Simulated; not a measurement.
System: YbP (Fm-3m), space group Fm-3m.

The structure is cubic, space group Fm-3m (No. 225). The conventional cell has a = 5.516 Å, b = 5.516 Å, c = 5.516 Å, α = 90.00°, β = 90.00°, γ = 90.00°. Yb has 6 P at 2.76 Å nearest. Nearest to P lie 6 Yb at 2.76 Å. Farther neighbours are not listed.

```
Yb P
1.0
     0.00000    2.75801    2.75801
     2.75801    0.00000    2.75801
     2.75801    2.75801    0.00000
Yb P
1 1
Direct
  0.50000 0.50000 0.50000
  0.00000 0.00000 0.00000
```

Method: DFT PBEsol, scalar-relativistic, plane waves, PAW. Settings: cutoff 420 eV, 6×6×6 k-mesh, Methfessel-Paxton occupations, smearing width 0.2 eV, 8×8×8 scattering mesh, electron occupations off, 2×2×2 q-mesh. The resistivity is not converged: the component that moves most changes by 66 % between the two finest meshes at 300 K.

Predict the Eliashberg function α²F against phonon energy.

λ = 2∫α²F(ω)/ω dω weights soft modes most: the lower half of the spectrum holds 21 % of the area but 42 % of λ. Twice the integral of α²F/ω over this curve gives λ = 0.11, half of it from below 29.8 meV. The Eliashberg function α²F (α²F) has its highest peak at 31.4 meV.

The Eliashberg function α²F has structure finer than the step of the table below, so its rows give means over 1 meV, whole bins alone (the curve runs from 0.131 to 33.5 meV). Peaks (meV: height): α²F 31.4: 0.618; Yb 11.4: 0.0533, 12.5: 0.0661, 14.3: 0.049, 31.4: 0.0544; P 31.4: 0.564.

Table of Eliashberg function α²F by phonon energy; means over each step:

```tsv
phonon energy (meV)	α²F	Yb	P
1	0	0	0
2	4.0e-5	1.4e-5	0
3	2.1e-4	1.7e-4	1.1e-5
4	9.6e-4	7.9e-4	1.4e-4
5	0.00270	0.00231	3.7e-4
6	0.00358	0.00306	4.9e-4
7	0.00565	0.00488	7.5e-4
8	0.00773	0.00677	9.6e-4
9	0.0143	0.0127	0.00162
10	0.0275	0.0247	0.00280
11	0.0402	0.0367	0.00343
12	0.0445	0.0418	0.00274
13	0.0343	0.0330	0.00141
14	0.0412	0.0400	0.00129
15	0.0352	0.0344	7.2e-4
16	0.00562	0.00551	8.8e-5
17	2.5e-5	2.5e-5	0
18	0	0	0
19	0	0	0
20	0	0	0
21	0	0	0
22	0	0	0
23	0	0	0
24	0	0	0
25	0	0	0
26	0	0	0
27	0	0	0
28	0	0	0
29	0.0602	0.00100	0.0592
30	0.284	0.0103	0.274
31	0.384	0.0291	0.355
32	0.211	0.0166	0.195
```

The run (DFPT phonons and electron-phonon coupling, PBEsol, YbP, 2 atoms, k-mesh 6×6×6, cutoff 420 eV, q-mesh 2×2×2, dense mesh 8×8×8) took 48 s on 4 threads of Arm Neoverse V1, shared host.

[Logs are printed without paths, hosts, clocks, repeated set-up lines and the standing remarks that a program may print on its own settings, such as how far it seeks lower states.]

[Hosts, paths, dates, database ids (printed as entryN), source tags and the programs' standing remarks are cut or masked in the printed files.]
